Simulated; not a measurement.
# VSe2 (P-3m1): coupling and resistivity by level of theory

Aim: compare λ and ρ(T) of VSe2 (P-3m1) across functionals, potentials and cells. The first relaxation steps of the session are not shown, so no cell shown is the starting entry, unless a step says so.

Main program and level: unnamed code; DFT PBEsol, scalar-relativistic, plane waves, PAW, in the first sound run; inputs show where later runs differ.

**Measured values to reproduce.**

For VSe2 (several co-aligned crystals with interlayer V ions; possible Kondo enhancement), “Signatures of the Kondo effect in VSe2” (2017, pmc:5591204) gives, by relaxation calorimetry: Sommerfeld coefficient γ (from high-temperature part of zero-field C/T versus T^2 below 10 K) 28.3 ± 0.2 mJ/(mol K²).

## (1) The cell after earlier relaxation steps

Symmetry: P-3m1, No. 164, trigonal system. Conventional cell: a = 3.278 Å, b = 3.278 Å, c = 6.152 Å, α = 90.00°, β = 90.00°, γ = 120.00°. Nearest to V lie 6 Se at 2.46 Å. Nearest to Se lie 3 V at 2.46 Å. Farther neighbours and most contacts between anions are not listed.

## (2) Tight relaxation

Residual forces and stress shift phonon frequencies, so the cell is relaxed again, with tight thresholds and the mesh and smearing of this input. Earlier relaxation steps are not shown.

input.yaml reads:

```yaml
crystal:
  lattice:
    - [3.2776108285, 0.0, 0.0]
    - [-1.6388054142, 2.8384942412, 0.0]
    - [0.0, 0.0, 6.152003839]
  atoms:
    - { symbol: V, position: [0.0, 0.0, 0.0], spin: 0.28 }
    - { symbol: Se, position: [0.3333333333, 0.6666666667, 0.2550793863] }
    - { symbol: Se, position: [0.6666666667, 0.3333333333, 0.7449206137] }
kpoints:
  mp_grid: { grid: [9, 9, 5] }
hamiltonian:
  xc: pbesol
scf:
  occupations: { method: gaussian, width: 0.15 }
output:
  forces: true
  stress: true
  eigenvalues: true
  populations: true
magnetization:
  spin_polarized: true
relax:
  adjacent_minimum: "off"
  f_tol: 0.001
  max_steps: 60
  cell: { stress_tol: 0.01 }
```

Launch:

```bash
dft run input.yaml --threads 8 --pin off --max-ram 16384MiB --backend cpu --events-out ev --progress --plain --runs-dir out
```

Numbers of over 12 decimals in the logs are rounded to 6 here.

Output:

```text
[the first part of the log is left out]
  E_closure    = -0.000000  (closes the sum)
  Σ components = -13735.892408   (vs F -13735.892408, Δ=0.00e0)
--- Forces (eV/Å), atoms counted from 1 ---
  atom   1  V     -0.00000000     0.00000000     0.00000000
  atom   2  Se     0.00000000     0.00000000    -0.00020336
  atom   3  Se    -0.00000000    -0.00000000     0.00020336
  max |Σ_I F_I| component: 2.63e-31 eV/Å
--- Stress (GPa, compression-positive) ---
       -0.001295       0.000000       0.000000
       -0.000000      -0.001295      -0.000000
        0.000000      -0.000000      -0.001288
  P = ⅓ Tr σ = -0.0013 GPa (-0.013 kbar)
--- Band table (eV; the first three rows and the last of 100) ---
  k-point 0 ↑: bands = ["-52.8946", "-36.3198", "-36.3198", "-36.3193", "-36.3193", "-36.2859", "-36.2859", "-36.2855", "-36.2855", "-36.2709", "-36.2701", "-26.8514", "-26.8514", "-26.7985", "-3.4584", "-2.0261", "5.1356", "9.1862", "9.1862", "10.9575", "11.1233", "11.4055", "11.4055", "12.5719", "12.5719", "14.8432", "14.8432", "17.8483"]
  k-point 1 ↑: bands = ["-52.8946", "-36.3198", "-36.3198", "-36.3193", "-36.3193", "-36.2859", "-36.2859", "-36.2855", "-36.2855", "-36.2709", "-36.2702", "-26.8514", "-26.8514", "-26.7985", "-3.3660", "-2.1832", "5.5140", "9.1966", "9.1966", "9.7765", "11.4030", "11.4030", "11.7333", "12.5049", "12.5049", "14.9381", "14.9381", "18.1264"]
  k-point 2 ↑: bands = ["-52.8946", "-36.3198", "-36.3198", "-36.3193", "-36.3193", "-36.2858", "-36.2858", "-36.2856", "-36.2856", "-36.2706", "-36.2704", "-26.8514", "-26.8514", "-26.7986", "-3.1409", "-2.5073", "6.4441", "8.3441", "9.2138", "9.2138", "11.3990", "11.3990", "11.9709", "12.4039", "12.4039", "15.0861", "15.0861", "18.3590"]
  k-point 49 ↓: bands = ["-52.8827", "-36.3177", "-36.3166", "-36.3166", "-36.3164", "-36.2872", "-36.2872", "-36.2872", "-36.2858", "-36.2679", "-36.2679", "-26.9286", "-26.9286", "-26.7695", "-0.9724", "-0.9724", "6.5085", "6.5085", "6.7819", "7.6676", "8.7639", "8.7639", "12.1649", "12.1649", "12.3670", "14.4426", "14.4426", "18.3420"]
--- Relaxed structure (4 steps of the walk, 3 accepted, 1 SCFs on fresh bases) ---
  F+E_penalty+E_count = -13735.89240845 eV   max|allowed force component| = 2.034e-4 eV/Å   (the final SCF, on the basis selected at the relaxed cell)
  cell:  # Å, volume = 57.1042 Å³
    - [3.274372, -2.8838972976135176e-11, 0]
    - [-1.637186, 2.835689, 1.3649079803664963e-19]
    - [0, 2.958230111294497e-19, 6.150090]
  atoms:
    - { symbol: V, position: [0, 0, 0] }
    - { symbol: Se, position: [0.333333, 0.666667, 0.255379] }
    - { symbol: Se, position: [0.666667, 0.333333, 0.744621] }
--- Löwdin populations: 3 sites ---
  site symbol       q [e]    m [muB]
     0      V     12.4447     0.0000
     1     Se     16.1797    -0.0000
     2     Se     16.1797    -0.0000
  spilling = 0.004355 (of n_electrons = 45.000000)
```

Elapsed: 8.9 s, on 8 threads of Arm Neoverse V2, shared host; peak memory 0.53 GiB.

Little changed from the start: no atom moved by 0.005 Å and no cell edge by 0.1 %.

Numbers from this step:

| Quantity | Value |
| --- | --- |
| pressure | -0.001293 GPa |
| volume per atom | 19.03 Å³ |
| metallic on mesh | yes |
| gap on the k-mesh | 0 eV |

The largest force is now 2.0e-4 eV/Å and the largest stress component 0.0013 GPa.

## (3) Tight relaxation (LDA, PAW)

The cell is relaxed at this level, with tight thresholds.

This step: DFT LDA, scalar-relativistic, plane waves, PAW.

input.yaml, as its differences from that of step 2:

```diff
@@ -12,3 +12,3 @@
 hamiltonian:
-  xc: pbesol
+  xc: lda
 scf:
```

Total energies of two functionals don't compare.

Output:

```text
[the first part of the log is left out]
  E_closure    = 0.000000  (closes the sum)
  Σ components = -13629.192011   (vs F -13629.192011, Δ=0.00e0)
--- Forces (eV/Å), atoms counted from 1 ---
  atom   1  V     -0.00000000    -0.00000000     0.00000000
  atom   2  Se     0.00000000     0.00000000    -0.00007859
  atom   3  Se    -0.00000000    -0.00000000     0.00007859
  max |Σ_I F_I| component: 4.63e-18 eV/Å
--- Stress (GPa, compression-positive) ---
       -0.000539      -0.000000       0.000000
       -0.000000      -0.000539       0.000000
        0.000000       0.000000      -0.000635
  P = ⅓ Tr σ = -0.0006 GPa (-0.006 kbar)
--- Band table (eV; the first three rows and the last of 100) ---
[...]
--- Relaxed structure (7 steps of the walk, 7 accepted, 2 SCFs on fresh bases) ---
[...]
cell:  # Å, volume = 54.5432 Å³
    - [3.251681, -2.8639127012492377e-11, 0]
    - [-1.625841, 2.816039, 4.168504767244218e-18]
    - [0, 9.03459903445303e-18, 5.956543]
  atoms:
    - { symbol: V, position: [0, 0, 7.51938618754735e-19] }
    - { symbol: Se, position: [0.333333, 0.666667, 0.261263] }
    - { symbol: Se, position: [0.666667, 0.333333, 0.738737] }
--- Löwdin populations: 3 sites ---
  site symbol       q [e]    m [muB]
     0      V     12.4798     0.0000
     1     Se     16.1651    -0.0000
     2     Se     16.1651    -0.0000
  spilling = 0.004223 (of n_electrons = 45.000000)
```

The job ended after 12 s (8 threads; peak memory 0.52 GiB).

Step by step:

```
step  energy less that of the first step (eV)  largest force component (eV/Å)  pressure (GPa)  volume (Å³)
   1                                   0.0000                          0.2117           -2.93        57.24
   2                                  -0.0100                          0.1756            0.93        53.43
   3                                  -0.0187                          0.0213           -0.19        54.98
   4                                  -0.0195                          0.0170           -0.11        54.76
   5                                  -0.0198                          0.0014            0.00        54.55
   6                                  -0.0198                          0.0000            0.00        54.56
   7                                  -0.0191                          0.0000           -0.01        54.56
   8                                  -0.0191                          0.0001            0.00        54.54
   9                                  -0.0191                          0.0001            0.00        54.54
```

The log counts 2 steps on a newly chosen plane-wave basis, not all of them marked here; energy and pressure can jump at such steps.

```
conventional cell, symmetrised  before  after  change
                         a (Å)   3.278  3.252  -0.8 %
                         b (Å)   3.278  3.252  -0.8 %
                         c (Å)   6.152  5.957  -3.2 %
              volume (Å³/atom)   19.08  18.18  -4.7 %
```

The atoms that moved most (Å, as changes of fractional coordinates times the final cell):

| atom | dx | dy | dz | length |
| --- | --- | --- | --- | --- |
| Se2 | 0.000 | 0.000 | 0.037 | 0.037 |
| Se3 | 0.000 | 0.000 | -0.037 | 0.037 |

The relaxed structure:

```xyz
3
Lattice="3.2517 0.0000 0.0000 -1.6258 2.8160 0.0000 0.0000 0.0000 5.9565" Properties=species:S:1:pos:R:3 pbc="T T T"
V     0.0000    0.0000    0.0000
Se    0.0000    1.8774    1.5562
Se    1.6258    0.9387    4.4003
```

This step gave:

```
pressure        : -5.71e-4 GPa
volume per atom : 18.18 Å³
```

The largest force is now 7.9e-5 eV/Å and the largest stress component 6.3e-4 GPa, small enough for phonons.

## (4) Electron–phonon run: LDA at its own relaxed cell

The functional sets the lattice constant, the bands and the force constants.

input.yaml reads:

```yaml
crystal:
  lattice:
    - [3.2516814957, 0.0, 0.0]
    - [-1.6258407478, 2.8160387803, 0.0]
    - [0.0, 0.0, 5.9565433284]
  atoms:
    - { symbol: V, position: [0.0, 0.0, 0.0] }
    - { symbol: Se, position: [0.3333333333, 0.6666666667, 0.2612629135] }
    - { symbol: Se, position: [0.6666666667, 0.3333333333, 0.7387370865] }
kpoints:
  mp_grid: { grid: [9, 9, 4] }
hamiltonian:
  xc: lda
scf:
  occupations: { method: methfessel_paxton, width: 0.2 }
output:
  eigenvalues: true
phonons:
  method: dfpt
  qmesh: [3, 3, 1]
  temperatures: { t_max: 1000, t_step: 50 }
  qpath:
    path:
      - [[0.0, 0.0, 0.0], [0.5, 0.0, 0.0], [0.33333333, 0.33333333, 0.0], [0.0, 0.0, 0.0], [0.0, 0.0, 0.5], [0.5, 0.0, 0.5], [0.33333333, 0.33333333, 0.5], [0.0, 0.0, 0.5]]
      - [[0.5, 0.0, 0.5], [0.5, 0.0, 0.0]]
      - [[0.33333333, 0.33333333, 0.5], [0.33333333, 0.33333333, 0.0]]
    npoints: 10
  electrical_resistivity:
    mesh: [12, 12, 8]
    temperatures: [20.0, 50.0, 80.0, 100.0, 150.0, 200.0, 273.0, 300.0, 400.0, 500.0, 600.0, 800.0]
  superconductivity: { mesh: [12, 12, 8], eliashberg_equations: false }
```

Output:

```text
[the first part of the log is left out]
  E_nonlocal   = -1218.730110
  E_hartree    = 2776.600761
  E_xc         = -338.690163
  E_vxc        = -364.656798  (∫ρ·V_xc dr)
  E_paw        = -4715.732095  (= ΣΔE_a)
  E_vpaw       = 228.014314  (= ΣTr[D̂ρ^β])
  E_aug_tail   = -0.000918  (compensation charges beyond the density's cutoff)
  E_ewald      = -5074.411808
  E_core_change = 4.780874  (= ΣΔE_core)
  E_smearing   = -0.002151  (= −TS)
  E_closure    = 0.000000  (closes the sum)
  Σ components = -13629.179039   (vs F -13629.179039, Δ=0.00e0)
--- Band table (eV; the first three rows and the last of 43) ---
  k-point 0: bands = ["-51.8773", "-35.8692", "-35.8692", "-35.8687", "-35.8687", "-35.8387", "-35.8387", "-35.8379", "-35.8379", "-35.8248", "-35.8237", "-26.0532", "-26.0532", "-26.0142", "-3.0983", "-1.4657", "5.4895", "9.7090", "9.7090", "11.6911", "11.8725", "11.9866", "11.9866", "13.2230", "13.2230", "15.4645", "15.4645"]
  k-point 1: bands = ["-51.8773", "-35.8693", "-35.8693", "-35.8686", "-35.8686", "-35.8386", "-35.8386", "-35.8380", "-35.8380", "-35.8246", "-35.8239", "-26.0532", "-26.0532", "-26.0143", "-2.9238", "-1.7662", "6.1581", "9.7305", "9.7305", "10.0650", "11.9812", "11.9812", "12.5439", "13.0865", "13.0865", "15.6556", "15.6556"]
  k-point 2: bands = ["-51.8773", "-35.8693", "-35.8693", "-35.8686", "-35.8686", "-35.8386", "-35.8386", "-35.8380", "-35.8380", "-35.8243", "-35.8242", "-26.0532", "-26.0532", "-26.0143", "-2.5740", "-2.2322", "7.4463", "8.3854", "9.7526", "9.7526", "11.9760", "11.9760", "12.7006", "12.9636", "12.9636", "15.8366", "15.8366"]
  k-point 42: bands = ["-51.8637", "-35.8670", "-35.8658", "-35.8658", "-35.8654", "-35.8402", "-35.8400", "-35.8400", "-35.8381", "-35.8213", "-35.8213", "-26.1391", "-26.1391", "-25.9813", "-0.4842", "-0.4842", "6.9291", "6.9291", "7.4340", "8.0110", "9.3956", "9.3956", "12.6956", "12.6956", "12.9663", "15.3143", "15.3143"]
--- Phonons (Γ-DFPT): 4 representative perturbations + reference (Σ response iterations 17) ---
  ASR residual: 6.408e-6 → 0.000e0 eV/Å²; symmetrization residual: 1.290e-7 eV/Å²
  ASR residual per site (eV/Å²): 6.41e-6 5.51e-6 5.51e-6
  Γ frequencies (cm⁻¹): 0.00 0.00 0.00 152.98 152.98 225.67 234.16 234.16 369.40
--- Phonons (arbitrary-q DFPT): 3 irreducible q on the 3×3×1 mesh ---
  q = [0.0000, 0.0000, 0.0000] (star 1, of the zone-centre solve; hermiticity 1.34e-8, symmetrization 7.69e-11): -0.00 -0.00 0.00 152.98 152.98 225.67 234.16 234.16 369.40
  q = [0.0000, 0.3333, 0.0000] (star 6, 6 solved perturbations on 180 of 324 k-point pairs; hermiticity 2.70e-8, symmetrization 2.19e-10): 39.46 98.35 99.78 155.60 179.31 191.22 200.89 242.39 308.59
  q = [0.3333, 0.3333, 0.0000] (star 2, 4 solved perturbations in 476 linear systems a pass and spin channel, the states on 171 of 324 k-point pairs; hermiticity 4.01e-8, symmetrization 8.14e-9): 119.80 119.80 125.83 192.02 192.02 206.47 254.57 256.16 256.16
  sum rule: each row above includes the acoustic sum rule's correction from the zone centre's row sums; it moved no ω² by more than (0.18 cm⁻¹)²
  mesh force constants: q→R imaginary residual 0.00e0; ASR residual 6.408e-6 → 0.000e0 eV/Å²; symmetrization residual 1.243e-14 eV/Å²
  interpolated dispersion: 93 rows × 9 modes
  density of states and harmonic sums: on the 24×24×11 q-mesh, interpolated from the force constants of a 3×3×1 supercell (no non-analytic term)
  largest difference from the sums on the solved wave vectors: F 3.80e-2 eV, S 5.91e-5 and C_V 2.11e-5 eV/K
  zero-point energy: 0.097165 eV/cell   skipped modes (ω ≤ 0): 67, of them read as no rigid motion or as one in doubt: 64 (8.759e-2 modes/cell left out, lowest -43.90 cm⁻¹)   left out of the sums: 9.79e-3 of the cell's modes: C_V's classical limit lies that fraction below 3 k_B per atom; for a crystal, a wire or a layer, F and S can be off by more, and a phonons.interpolated_qmesh denser along its periods is the remedy for the sampling
Error: electrical resistivity: the mode of lowest frequency at the wavevector [0.0000, -0.5000, -0.5000] is imaginary, -43.96 cm⁻¹ (written negative): every mode at the wavevectors of the force constants' own supercell is real, and this one is interpolated between them; take force constants of more repeats (phonons.supercell, under dfpt phonons.qmesh), or, with a block electrical_resistivity or superconductivity, name a file of force constants under which the crystal is stable (phonons.electron_phonon_force_constants)
The harmonic force constants that this run solved are whole in <dir>
```

Run time: 42 s. Hardware: 8 threads; peak memory 1 GiB.

The run ended with an error.

The program's message: “electrical resistivity: the mode of lowest frequency at the wavevector [0.0000, -0.5000, -0.5000] is imaginary, -43.96 cm⁻¹ (written negative): every mode at the wavevectors of the force constants' ow …”

The run stops because a mode is imaginary on the scattering mesh, where no scattering rate is defined; denser k meshes, other smearings and, between solved wavevectors, finer q meshes show whether the instability is real.

(Part 1 of 4 ends here.)

[Logs are printed without paths, hosts, clocks, repeated set-up lines and the standing remarks that a program may print on its own settings, such as how far it seeks lower states.]

[Hosts, paths, dates, database ids (printed as entryN), source tags and the programs' standing remarks are cut or masked in the printed files.]
